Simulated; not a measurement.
# Photoelastic constants of CaO from biaxially strained cells, and the birefringence of a stressed (001) film

A CaO film under stress is no longer optically isotropic. To read its stress from polarised light, or to keep two guided polarisations in step, I need the photoelastic constants. I extract them by hand from a few strained cells of the rock-salt phase, then check whether they predict the effect of a pure volume change, which was not used to find them.

## Starting equation

The photoelastic tensor links strain to the change of the inverse optical permittivity, B = 1/ε∞:

ΔB_i = p_ij ε_j

Here ε with a direction mark is a strain and ε∞ a permittivity. Shear strains are engineering strains, twice the tensor component. A cubic crystal leaves three constants: p₁₁, p₁₂ and p₄₄.

I keep only the term linear in strain, which is reasonable at 1 %. Subtracting the row at −1 % from the row at +1 % also removes the even orders, including the slight curvature of the normal strain. The starting structure came from the Crystallography Open Database and was relaxed at the level named below.

| quantity | symbol | value | unit | origin |
| --- | --- | --- | --- | --- |
| optical permittivity at rest | ε_∞ | 3.8815 | – | computed [1] |
| in-plane stress of a (001) film, tension positive | σ_c | 1 | GPa | chosen condition |

[1] Computed: unnamed code, plane waves and PAW, LDA, linear response at the zone centre, on cells relaxed at the same level.

In rock salt every atom is a centre of inversion and stays one under uniform strain. The sublattices therefore do not shift against each other, and the constants hold only the electronic response to the changed cell shape.

## The (001) rows: p₁₁ and p₁₂

Rows under biaxial strain in the (001) plane: ε∞ along and across [001], and their inverses (computed: unnamed code, plane waves and PAW, LDA, linear response at the zone centre, on cells relaxed at the same level):

| ε∥ (%) | ε⊥ (%) | σ (GPa, tension +) | ε∞ along | ε∞ across | 1/ε∞ along | 1/ε∞ across |
| --- | --- | --- | --- | --- | --- | --- |
| −1.000 | 0.492 | −3.135 | 3.8783 | 3.8994 | 0.257845 | 0.256450 |
| 1.000 | −0.474 | 2.744 | 3.8843 | 3.8650 | 0.257447 | 0.258732 |

For a layer with normal [001], the tensor gives one equation along the normal (⊥) and one in the plane (∥):

ΔB⊥ = p₁₁ ε⊥ + 2p₁₂ ε∥

ΔB∥ = p₁₂ ε⊥ + (p₁₁ + p₁₂) ε∥

The differences between the rows, with per cent converted to plain strain, are

Δε⊥ = (−0.474 − 0.492)/100 = −0.00966

Δε∥ = (1.000 + 1.000)/100 = 0.02000

ΔB⊥ = 0.257447 − 0.257845 = −3.98×10⁻⁴

ΔB∥ = 0.258732 − 0.256450 = 0.00228

Subtracting the second equation from the first isolates the constant that governs birefringence:

p₁₁ − p₁₂ = (ΔB⊥ − ΔB∥)/(Δε⊥ − Δε∥)

p₁₁ − p₁₂ = (−3.98×10⁻⁴ − 0.00228)/(−0.00966 − 0.02000) = 0.0903

Putting this back into the first equation gives

p₁₂ = [ΔB⊥ − (p₁₁ − p₁₂)Δε⊥]/(Δε⊥ + 2Δε∥)

p₁₂ = (−3.98×10⁻⁴ + 8.723×10⁻⁴)/0.03034 = 0.0156

p₁₁ = 0.0903 + 0.0156 = 0.106

## The (111) rows: p₄₄

Rows under biaxial strain in the (111) plane: ε∞ along and across [111], and their inverses (computed: unnamed code, plane waves and PAW, LDA, linear response at the zone centre, on cells relaxed at the same level):

| ε∥ (%) | ε⊥ (%) | σ (GPa, tension +) | ε∞ along | ε∞ across | 1/ε∞ along | 1/ε∞ across |
| --- | --- | --- | --- | --- | --- | --- |
| −1.000 | 0.638 | −2.712 | 3.9123 | 3.8826 | 0.255604 | 0.257559 |
| 1.000 | −0.643 | 2.547 | 3.8547 | 3.8832 | 0.259424 | 0.257520 |

Seen from the cube axes, a (111) layer has equal normal strains and three equal engineering shears of 2(ε⊥ − ε∥)/3. The normal strains change B equally in all directions. The shears add 4p₄₄(ε⊥ − ε∥)/3 along [111] and take away half as much across it, so

ΔB⊥ − ΔB∥ = 2p₄₄(ε⊥ − ε∥)

With the strains left in per cent, hence the factor 100,

p₄₄ = 100 × [(0.259424 − 0.255604) − (0.257520 − 0.257559)]/[2 × (−1.281 − 2.000)] = −0.0588

## Prediction for hydrostatic strain

Equal strain along all three axes changes B by (p₁₁ + 2p₁₂) times one third of the trace, and for small strain the trace is the change of ln V:

dB/d ln V = (p₁₁ + 2p₁₂)/3 = (0.106 + 2 × 0.0156)/3 = 0.0457

The positive sign means that expansion lowers ε∞: the loss of density outweighs any gain in the polarisability of the ions.

## Birefringence of the film

I take a (001) film under 1 GPa of in-plane tension with a free surface. The strain difference δ = ε⊥ − ε∥ is scaled linearly from the stresses of the two (001) rows:

δ = (−0.00966 − 0.02000)/(2.744 + 3.135) × 1 = −0.00505

The stresses are in GPa, so δ has no unit. Since B = 1/n², a small change obeys ΔB = −2Δn/n³. With n = √ε∞, the difference n⊥ − n∥ is

Δn = −½ ε∞^(3/2) (p₁₁ − p₁₂) δ

Δn = −½ × 3.8815^(3/2) × 0.0903 × (−0.00505) = 0.00174

Light polarised in the stretched plane thus has the lower index. At normal incidence both polarisations lie in that plane and no birefringence appears; it takes oblique or guided light to see it. In a (111) film under tension the sign reverses, because p₄₄ is negative.

## Check against the volume series

Volume series either side of rest (computed: unnamed code, plane waves and PAW, LDA, linear response at the zone centre, on cells relaxed at the same level):

| V/V₀ | ε∞ |
| --- | --- |
| 0.98 | 3.8963 |
| 1.02 | 3.8688 |

The reference is the central difference of the two computed volumes:

dB/d ln V = (1/3.8688 − 1/3.8963)/ln(1.02/0.98) = 0.0456

| quantity | model | reference value | unit | model less reference |
| --- | --- | --- | --- | --- |
| d(1/ε∞)/d ln V, against the difference of the two volumes | 0.0457 | 0.0456 (a) | – | +1.0×10⁻⁴ |

(a) Full calculation of the withheld runs, as in [1].

This is agreement. The estimate is higher by 1×10⁻⁴, and rounding p₁₁ to three figures can by itself move it by that much. The tensor form and its linearity hold at these strains, and the small differences in ε∞ are precise enough to use.

The check reaches only the sum p₁₁ + 2p₁₂. It does not test p₁₁ − p₁₂, on which the film result rests, or p₄₄. As both sides are LDA results, it also leaves open how close the constants are to those of real CaO.

## What limits the film result

At fixed p₁₁ − p₁₂ and strain, Δn grows as ε∞^(3/2), and LDA, with its small gap, makes ε∞ too large. That error does not enter here at full strength, because p₁₁ − p₁₂ came from the same permittivities. With ΔB = −Δε∞/ε∞², the result is equivalent to

Δn = (Δε∞,⊥ − Δε∞,∥)/(2√ε∞)

For a given computed splitting of ε∞, only an inverse square root remains. Combining these constants with a measured index would not remove the error: for a given splitting, they still carry the computed permittivity as an inverse square.

The limiting input is therefore the splitting itself, expressed by p₁₁ − p₁₂, and Δn is proportional to it. It is a small difference between two nearly equal permittivities, and nothing here tests it against experiment. As a judgement, not a result, I would allow LDA a rough 20–30 % here, which passes unchanged into Δn. The elastic response adds its own error: Δn varies inversely with the stiffness against this distortion. LDA tends to bind too tightly and make a crystal too stiff, which would lower Δn; I would allow a rough 10–20 % for that.

The constants apply to light well below the band gap and above the lattice vibrations. Towards the gap they disperse strongly and can change sign, so the film value should not be carried into the ultraviolet.

Measured cost of this study's runs, whether or not they are used above (LDA, CaO, 2 atoms, k-mesh 8×8×8, cutoff 420 eV), on shared hosts:

| run | hardware | runs | wall time |
| --- | --- | --- | --- |
| cell relaxation | 4 threads of Intel Xeon at 2.50GHz (Skylake/Cascade Lake) | 18 | 1.5 to 9.7 s each |
| DFPT phonons | 4 threads of Intel Xeon at 2.50GHz (Skylake/Cascade Lake) | 17 | 14 to 40 s each |
| cell relaxation | 4 threads of AMD EPYC 9B45 (Zen 5) | 2 | 0.27 to 0.8 s each |
| DFPT phonons and Raman tensors | 4 threads of AMD EPYC 9B45 (Zen 5) | 1 | 7.3 s |
| SCF | 4 threads of AMD EPYC 9B45 (Zen 5) | 9 | 0.17 to 0.19 s each |
| DFPT phonons | 4 threads of AMD EPYC 9B45 (Zen 5) | 9 | 1 to 2.6 s each |
